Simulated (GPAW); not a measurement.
# N K-edge XANES of N on a B site in SiB6, part 2 of 3

Aim: near-edge spectra at the defect, next to it and farther off in N on a B site in SiB6.

GPAW 26.7.0; X-ray absorption from dipole matrix elements to empty bands, plane-wave PAW PBE.

So far. Step 3 (Ground state of the crystal): The mesh shows no gap, so the system is treated as a metal and the core electron is put at the Fermi level (neutral cell).

### Step 5. Spectrum with XCH, N atom 5

The holes are 7.2 Å apart. In GPAW the data set carries the hole's charge, so charge=0 means a charged cell and charge=-1 a neutral one. The excited electron is kept in the cell, where it fills the lowest empty states and screens the hole. After the field has converged, empty bands are computed with the density fixed and the dipole matrix elements are summed.

The absorber has 1 B at 1.55 Å and 4 B at 1.68 Å (5-fold; the defect atom itself).

xas.py reads:

```python
import numpy as np
from ase import Atoms
from ase.parallel import parprint, paropen
from gpaw import GPAW, PW, FermiDirac, Mixer, MixerDif, setup_paths
from gpaw.test import gen
setup_paths.insert(0, '.')
gen('N', name='fch1s', xcname='PBE', corehole=(1, 0, 1), write_xml=True)
from gpaw.mpi import world
world.barrier()

atoms = Atoms('Si4NB23',
    cell=[[4.13, 4.13, 4.13],
     [-4.13, 4.13, -4.13],
     [-4.13, -4.13, 4.13]],
    scaled_positions=[[0.9533567, 0, 0.8713054],
     [0.9536696, 0.582358, 0.4536377],
     [0.3713078, 0, 0.4533103],
     [0.3713117, 0.417642, 0.8712798],
     [0.6554864, 0, 0.1555099],
     [0.6755407, 0.5000006, 0.6755531],
     [0.1590808, 0, 0.6590785],
     [0.1755401, 0.4999994, 0.1755525],
     [0.3709446, 0, 0.8709649],
     [0.373918, 0.500003, 0.3739298],
     [0.8429575, 0, 0.3429816],
     [0.873915, 0.499997, 0.8739268],
     [0.6673868, 0.1493756, 0.0180295],
     [0.6687426, 0.6486573, 0.52009],
     [0.1433541, 0.1512471, 0.4920847],
     [0.175415, 0.6500471, 0.0253971],
     [0.5180112, 0.8506244, 0.8686539],
     [0.5253679, 0.3499529, 0.3753499],
     [0.992107, 0.8487529, 0.3408376],
     [0.0200853, 0.3513427, 0.8714327],
     [0.3686256, 0.850625, 0.0180271],
     [0.3714084, 0.3513421, 0.5200936],
     [0.8408223, 0.8487473, 0.4921191],
     [0.87533, 0.3499529, 0.0253865],
     [0.5180006, 0.149375, 0.1674021],
     [0.5253771, 0.6500471, 0.6754336],
     [0.992075, 0.1512527, 0.6433718],
     [0.0200663, 0.6486579, 0.1687515]],
    pbc=True)
atoms.calc = calc = GPAW(legacy_gpaw=True, mode=PW(450, force_complex_dtype=True), xc='PBE', setups={4: 'fch1s'},
    kpts={'size': (3, 3, 3), 'gamma': True}, occupations=FermiDirac(0.1),
    charge=-1, mixer=Mixer(0.1, 5, 50), maxiter=150,
    convergence={'density': 0.0001, 'eigenstates': 1e-6}, txt='scf.txt')
energy = atoms.get_potential_energy() + calc.get_reference_energy()
ef = calc.get_fermi_level()
out = dict(energy=energy, fermi=ef, forces=atoms.get_forces().tolist())
parprint(f'all-electron energy {energy:.4f} eV, Fermi level {ef:.4f} eV')
ev = np.array([[calc.get_eigenvalues(k, s) for k in range(len(calc.get_ibz_k_points()))] for s in range(calc.get_number_of_spins())])
out['homo'], out['lumo'], out['counts'] = ev[ev < ef].max(), ev[ev > ef].min(), sorted(set((ev < ef).sum((0, 2)).tolist()))
out['filled'] = (ev[:, 0] < ef).sum(1).tolist()

from ase.units import Ha
from gpaw.xas import dipole_matrix_elements
nb = int(calc.get_number_of_electrons() / 2) + 133
top, nb = nb, nb + 8 + nb // 12
nscf = calc.fixed_density(kpts={'size': (4, 4, 4), 'gamma': True}, nbands=nb,
    convergence={'bands': top, 'eigenstates': 5e-3}, maxiter=60, txt='nscf.txt')
cell = atoms.cell.array
ops = [cell.T @ U.T @ np.linalg.inv(cell.T) for U in nscf.wfs.kd.symmetry.op_scc]
E = np.arange(-6, 28, 0.1)
fwhm = np.interp(E, [4, 25], [0.9, 3.5])
Y, X, zero, highest = 0, 0, 1e9, 1e9
for spin in range(nscf.get_number_of_spins()):
    wfs = nscf.wfs
    mine = wfs.bd.get_slice()  # this rank's bands
    A = dipole_matrix_elements(wfs.setups[4])
    eps = np.zeros((wfs.kd.nibzkpts, nb))
    d = np.zeros((3, A.shape[1], wfs.kd.nibzkpts, nb), complex)
    for kpt in wfs.kpt_u:
        if kpt.s == spin and 4 in kpt.P_ani:
            eps[kpt.k, mine] = kpt.eps_n * Ha
            d[:, :, kpt.k, mine] = (kpt.weight * wfs.nspins / 2) ** 0.5 * np.inner(A, kpt.P_ani[4])
    world.sum(eps)
    world.sum(d)
    T = np.einsum('amkn,bmkn->abkn', d, d.conj()).real
    T = sum(np.einsum('ai,ijkn,bj->abkn', R, T, R) for R in ops) / len(ops)
    empty = eps > ef
    zero, highest = min(zero, eps[empty].min()), min(highest, eps[:, top - 1].min())
    lines = [(eps, T, empty)] if spin == 0 else lines + [(eps, T, empty)]
for eps, T, empty in lines:
    f = np.einsum('aakn->akn', T).reshape(3, -1)
    x = eps.ravel() - zero
    w = np.interp(x, E, fwhm) / 2.35482
    g = np.exp(-0.5 * ((E[:, None] - x) / w) ** 2) / (w * (2 * np.pi) ** 0.5)
    Y = Y + (f * empty.ravel()) @ g.T
    X = X + (f * ~empty.ravel()) @ g.T
out.update(E=E.round(2).tolist(), xas=Y.tolist(), xes=X.tolist(), zero=zero, valid=highest - zero, nk=len(eps), nb=nb)
for i in range(0, len(E), 10):
    parprint(f'{E[i]:7.2f}', *(f'{v:10.3e}' for v in Y[:, i]))
import json
with paropen('out.json', 'w') as f:
    json.dump(out, f)
```

Command:

```console
$ OMP_NUM_THREADS=1 mpirun -n 4 gpaw python xas.py
```

Numbers of over 12 decimals in the logs are rounded to 6 here.

Output:

```text
Input parameters:
  charge: -1
  convergence: {density: 0.0001,
                eigenstates: 1e-06}
  kpts: {gamma: True,
         size: (3, 3, 3)}
  maxiter: 150
  mixer: {backend: pulay,
          beta: 0.1,
          method: separate,
          nmaxold: 5,
          weight: 50}
  mode: {ecut: 450.000000,
         force_complex_dtype: True,
         name: pw}
  occupations: {fixmagmom: False,
                name: fermi-dirac,
                width: 0.1}
  setups: {4: fch1s}
  xc: PBE

Initialize ...

[... PAW data sets ...]

Reference energy: -48005.099933  # eV

Spin-paired calculation

[... convergence settings ...]
Symmetries present (total): 1
  [... symmetry matrices ...]

27 k-points: 3 x 3 x 3 Monkhorst-Pack grid
14 k-points in the irreducible part of the Brillouin zone
       k-points in crystal coordinates                weights
   0:     0.00000000    0.00000000    0.00000000          1/27
   1:     0.00000000    0.00000000    0.33333333          2/27
   2:     0.00000000    0.33333333   -0.33333333          2/27
   3:     0.00000000    0.33333333    0.00000000          2/27
   4:     0.00000000    0.33333333    0.33333333          2/27
   5:     0.33333333   -0.33333333   -0.33333333          2/27
   6:     0.33333333   -0.33333333    0.00000000          2/27
   7:     0.33333333   -0.33333333    0.33333333          2/27
   8:     0.33333333    0.00000000   -0.33333333          2/27
   9:     0.33333333    0.00000000    0.00000000          2/27
          ...
  13:     0.33333333    0.33333333    0.33333333          2/27

Wave functions: Plane wave expansion
  Cutoff energy: 450.000 eV
  Number of coefficients (min, max): 6098, 6126
  Pulay-stress correction: 0.000000 eV/Ang^3 (de/decut=0.000000)
  Using FFTW library
  Wavefunction extrapolation:
    Improved wavefunction reuse through dual PAW basis

Occupation numbers: Fermi-Dirac:
  width: 0.1000  # eV

Eigensolver
   Davidson(niter=2)

Densities:
  Coarse grid: 35*35*35 grid
  Fine grid: 70*70*70 grid
  Total Charge: 0.000000

Density mixing:
  Method: separate
  Backend: pulay
  Linear mixing parameter: 0.1
  old densities: 5
  Width of damping distribution: 1.1
  Damping of long wavelength oscillations: 50

[... Hamiltonian set-up ...]
Number of atoms: 28
Number of atomic orbitals: 112
Number of bands in calculation: 59
Number of valence electrons: 91
Bands to converge: occupied

... initialized

Initializing position-dependent things.

Density initialized from atomic densities
Creating initial wave functions:
  59 bands from LCAO basis set

                      SiB

                 B     Si  B
                       B     B
              B  BBB       NB
          BSi B     Si  B
              B B
               B B
       B
                 B B
              B   B

Atomic positions and initial magnetic moments

Positions:
   0 Si     0.338872    0.338872    7.535854    ( 0.0000,  0.0000,  0.0000)
   1 Si    -0.340007    4.470270    3.407041    ( 0.0000,  0.0000,  0.0000)
   2 Si    -0.338670   -0.338670    3.405673    ( 0.0000,  0.0000,  0.0000)
   3 Si    -3.789730   -0.340007    3.407041    ( 0.0000,  0.0000,  0.0000)
   4 N      2.064903    2.064903    3.349415    ( 0.0000,  0.0000,  0.0000)
   5 B     -2.065054    2.064951    3.515015    ( 0.0000,  0.0000,  0.0000)
   6 B     -2.064991   -2.064991    3.378998    ( 0.0000,  0.0000,  0.0000)
[...]
25 B     -3.304428    2.064961    2.274654    ( 0.0000,  0.0000,  0.0000)
  26 B      0.815471    2.064818    6.129722    ( 0.0000,  0.0000,  0.0000)
  27 B     -3.293027    2.064887   -1.899140    ( 0.0000,  0.0000,  0.0000)

Unit cell:
           periodic     x           y           z      points  spacing
  1. axis:    yes    4.130000    4.130000    4.130000    35     0.1669
  2. axis:    yes   -4.130000    4.130000   -4.130000    35     0.1669
  3. axis:    yes   -4.130000   -4.130000    4.130000    35     0.1669

  Lengths:   7.153370   7.153370   7.153370
  Angles:  109.471221 109.471221 109.471221

Effective grid spacing dv^(1/3) = 0.1873

iter:   1  -208.006850
iter:   2  -195.124991   -0.81  -0.67
iter:   3  -186.904420   -0.93  -0.78
iter:   4  -184.795561   -1.05  -0.99
iter:   5  -184.677422   -2.08  -1.29
iter:   6  -184.586245   -2.41  -1.41
iter:   7  -184.586027   -2.73  -1.81
iter:   8  -184.577066c  -3.14  -2.15
iter:   9  -184.571901c  -4.18  -2.38
iter:  10  -184.571381c  -4.43  -2.50
iter:  11  -184.571136c  -4.39  -2.60
iter:  12  -184.570640c  -4.82  -3.05
iter:  13  -184.570597c  -6.45c -3.27
iter:  14  -184.570601c  -5.77  -3.34
iter:  15  -184.570569c  -6.15c -3.58
iter:  16  -184.570576c  -6.48c -3.80
iter:  17  -184.570570c  -7.68c -4.13c

Converged after 17 iterations.

Dipole moment: (9.900939, 9.901045, 3.923734) |e|*Ang

Energy contributions relative to reference atoms: (reference = -48005.099933)

Kinetic:       +171.436366
Potential:     -143.006731
External:        +0.000000
XC:            -212.697541
Entropy (-ST):   -0.199378
Local:           -0.202976
SIC:             +0.000000
--------------------------
Free energy:   -184.670259
Extrapolated:  -184.570570

Showing only first 2 kpts
 Kpt  Band  Eigenvalues  Occupancy
  0    43      5.53121    1.99999
  0    44      6.24156    1.98897
  0    45      6.24358    1.98875
  0    46      6.92731    0.31887

  1    43      5.18021    2.00000
  1    44      6.26903    1.98551
  1    45      6.81770    0.72419
[...]
Fermi level: 6.76107

No gap
No difference between direct/indirect transitions

Forces in eV/Ang:
  0 Si    0.13425    0.13431   -0.10320
  1 Si   -0.12998    0.13055   -0.09777
  2 Si   -0.13496   -0.13493   -0.10428
  3 Si    0.13280   -0.13224   -0.10674
  4 N     0.00275   -0.00044    3.51073
  5 B    -0.00012   -0.00025   -0.10201
  6 B    -0.00031   -0.00025    0.37985
[...]
25 B    -0.10811   -0.00062    0.30757
 26 B    -0.22985    0.00132   -0.07502
 27 B    -0.13515    0.00002    0.09595
Scalar-relativistic atomic PBE calculation for N (Nitrogen, Z=7)
Core hole in 1s state (1s occupation: 1.0)
300 radial gridpoints.
|------------------------------------------------|
|------------------------------------------------|
[... the atom generator's iteration count ...]

Energy contributions:
-------------------------
Kinetic:      +38.893141
XC:            -4.740592
Potential:    -73.160590
-------------------------
Total:        -39.008042

state      eigenvalue         ekin         rmax
-----------------------------------------------
1s^1.0 :   -16.784323    23.680985        0.144
2s^2.0 :    -1.344151     3.188451        0.910
2p^3.0 :    -0.921356     2.945085        0.787
-----------------------------------------------
(units: Bohr and Hartree)

Generating PAW setup
Kinetic energy of the core from tauc = 23.696066
Cutoffs:
rc(s)=1.140
rc(p)=1.000
rc(d)=1.090
rc(vbar)=1.120
rc(comp)=1.090
rc(nct)=1.140

Kinetic energy of the core states: 23.680985
Charge: 1.0
Core electrons: 1.0
Valence electrons: 5.0
Pseudo-core charge: 0.003697
Shape function alpha=8.417
Pseudo-electron charge 4.916039
state    eigenvalue         norm
--------------------------------
2s(2) :    -1.344151     1.101188
*s    :    -0.344151
2p(3) :    -0.921356     0.903322
*p    :     0.078644
*d    :     0.000000
--------------------------------

Diagonalizing with gridspacing h=0.050

state   all-electron     PAW
-------------------------------
2s:      -1.344151    -1.345632
2p:      -0.921356    -0.925433
*d:                   -0.065555
*f:                   -0.013847
-------------------------------
all-electron energy -48189.6705 eV, Fermi level 6.7611 eV
[...]
25.00  5.742e-05  5.760e-05  5.537e-05
  26.00  6.080e-05  6.116e-05  5.715e-05
  27.00  6.326e-05  6.365e-05  5.302e-05
```

Elapsed: 5 min, on 4 MPI ranks of Arm Neoverse V1, shared host; peak memory 0.7 GiB; 20 min of CPU time.

The N K spectrum, N atom 5, excited-electron core hole (neutral cell) (energy from the lowest empty level; intensity scaled to a mean of 1 over the first 20 eV):

```csv
E (eV),isotropic,ε ∥ x,ε ∥ z
-2.0,0.00,0.00,0.00
-1.0,0.00,0.00,0.00
0.0,0.39,0.55,0.06
1.0,1.05,1.46,0.24
2.0,1.37,1.83,0.46
3.0,1.30,1.25,1.40
4.0,1.74,1.78,1.67
5.0,1.87,1.25,3.09
6.0,1.26,0.86,2.05
7.0,1.44,1.40,1.52
8.0,1.35,1.03,1.97
9.0,1.21,1.00,1.64
10.0,1.20,1.01,1.59
11.0,1.08,1.02,1.20
12.0,0.89,0.94,0.78
13.0,0.75,0.73,0.79
14.0,0.69,0.60,0.85
15.0,0.61,0.53,0.76
16.0,0.51,0.39,0.77
17.0,0.42,0.23,0.81
18.0,0.36,0.18,0.70
19.0,0.36,0.24,0.61
20.0,0.42,0.33,0.60
21.0,0.44,0.39,0.54
22.0,0.42,0.42,0.44
23.0,0.40,0.42,0.37
```

Main maxima below 22 eV (height): 2.1 eV (1.38), 3.7 eV (1.79), 5.1 eV (1.87), 7.3 eV (1.51) and 21.0 eV (0.44). A K edge sees empty p states on the absorber.

The total-energy difference is 408.38 eV. One term is added: -7.82 eV, since the hole is spin-paired here and a spin-polarised one costs that much less in the free atom (computed apart). The photon energy is then 400.56 eV. The functional leaves an error of a few eV in such absolute values.

### Step 6. Cell without a hole, the energy reference

The absorbing element, whose data set is made anew, changes for the next run, so it gets a reference energy of its own.

scf.py reads:

```python
import numpy as np
from ase import Atoms
from ase.parallel import parprint, paropen
from gpaw import GPAW, PW, FermiDirac, Mixer, MixerDif, setup_paths
from gpaw.test import gen
setup_paths.insert(0, '.')
gen('B', name='nch1s', xcname='PBE', corehole=(1, 0, 0), write_xml=True)
from gpaw.mpi import world
world.barrier()

atoms = Atoms('Si4NB23',
    cell=[[4.13, 4.13, 4.13],
     [-4.13, 4.13, -4.13],
     [-4.13, -4.13, 4.13]],
    scaled_positions=[[0.9533567, 0, 0.8713054],
     [0.9536696, 0.582358, 0.4536377],
     [0.3713078, 0, 0.4533103],
     [0.3713117, 0.417642, 0.8712798],
     [0.6554864, 0, 0.1555099],
     [0.6755407, 0.5000006, 0.6755531],
     [0.1590808, 0, 0.6590785],
     [0.1755401, 0.4999994, 0.1755525],
     [0.3709446, 0, 0.8709649],
     [0.373918, 0.500003, 0.3739298],
     [0.8429575, 0, 0.3429816],
     [0.873915, 0.499997, 0.8739268],
     [0.6673868, 0.1493756, 0.0180295],
     [0.6687426, 0.6486573, 0.52009],
     [0.1433541, 0.1512471, 0.4920847],
     [0.175415, 0.6500471, 0.0253971],
     [0.5180112, 0.8506244, 0.8686539],
     [0.5253679, 0.3499529, 0.3753499],
     [0.992107, 0.8487529, 0.3408376],
     [0.0200853, 0.3513427, 0.8714327],
     [0.3686256, 0.850625, 0.0180271],
     [0.3714084, 0.3513421, 0.5200936],
     [0.8408223, 0.8487473, 0.4921191],
     [0.87533, 0.3499529, 0.0253865],
     [0.5180006, 0.149375, 0.1674021],
     [0.5253771, 0.6500471, 0.6754336],
     [0.992075, 0.1512527, 0.6433718],
     [0.0200663, 0.6486579, 0.1687515]],
    pbc=True)
atoms.calc = calc = GPAW(legacy_gpaw=True, mode=PW(450, force_complex_dtype=True), xc='PBE', setups={16: 'nch1s'},
    kpts={'size': (3, 3, 3), 'gamma': True}, occupations=FermiDirac(0.1),
    charge=0, mixer=Mixer(0.1, 5, 50), maxiter=150,
    convergence={'density': 0.0001, 'eigenstates': 1e-6}, txt='scf.txt')
energy = atoms.get_potential_energy() + calc.get_reference_energy()
ef = calc.get_fermi_level()
out = dict(energy=energy, fermi=ef, forces=atoms.get_forces().tolist())
parprint(f'all-electron energy {energy:.4f} eV, Fermi level {ef:.4f} eV')
ev = np.array([[calc.get_eigenvalues(k, s) for k in range(len(calc.get_ibz_k_points()))] for s in range(calc.get_number_of_spins())])
out['homo'], out['lumo'], out['counts'] = ev[ev < ef].max(), ev[ev > ef].min(), sorted(set((ev < ef).sum((0, 2)).tolist()))
out['filled'] = (ev[:, 0] < ef).sum(1).tolist()
import json
with paropen('out.json', 'w') as f:
    json.dump(out, f)
```

Command:

```console
$ OMP_NUM_THREADS=1 mpirun -n 4 gpaw python scf.py
```

Output:

```text
Input parameters:
  convergence: {density: 0.0001,
                eigenstates: 1e-06}
  kpts: {gamma: True,
         size: (3, 3, 3)}
  maxiter: 150
  mixer: {backend: pulay,
          beta: 0.1,
          method: separate,
          nmaxold: 5,
          weight: 50}
  mode: {ecut: 450.000000,
         force_complex_dtype: True,
         name: pw}
  occupations: {fixmagmom: False,
                name: fermi-dirac,
[...]
--------------------------------
2s(2) :    -0.347030     1.005232
*s    :     0.652970
2p(1) :    -0.132526     0.982729
*p    :     0.867474
*d    :     0.000000
--------------------------------

Diagonalizing with gridspacing h=0.050

state   all-electron     PAW
-------------------------------
2s:      -0.347030    -0.347449
2p:      -0.132526    -0.132867
*d:                    0.040435
*f:                    0.071313
-------------------------------
all-electron energy -48598.0466 eV, Fermi level 6.6546 eV
[key lines of the parts left out:]
Converged after 17 iterations.
Dipole moment: (9.721158, 9.721135, 4.009021) |e|*Ang
Free energy:   -172.752429
Fermi level: 6.65464
```

Run time: 62 s. Hardware: 4 MPI ranks; peak memory 0.38 GiB.

Reference energy: -48598.047 eV with the cores included.

(Continued in part 3 of 3.)

[Banner, clock and machine lines of the logs are left out without a mark of their own.]

[Logs are printed without paths, hosts, clocks, repeated set-up lines and the standing remarks that a program may print on its own settings, such as how far it seeks lower states.]

[Hosts, paths, dates, database ids (printed as entryN), source tags and the programs' standing remarks are cut or masked in the printed files.]

[Lists of maxima count a maximum above −3 eV only where it reaches 4 % of the highest in the window and stands out from its surroundings by 2 % of it (1.5 % where it reaches 55 %); shoulders and weaker maxima are passed over, and of the rest the first, up to two pre-edge ones and the few strongest are named.]
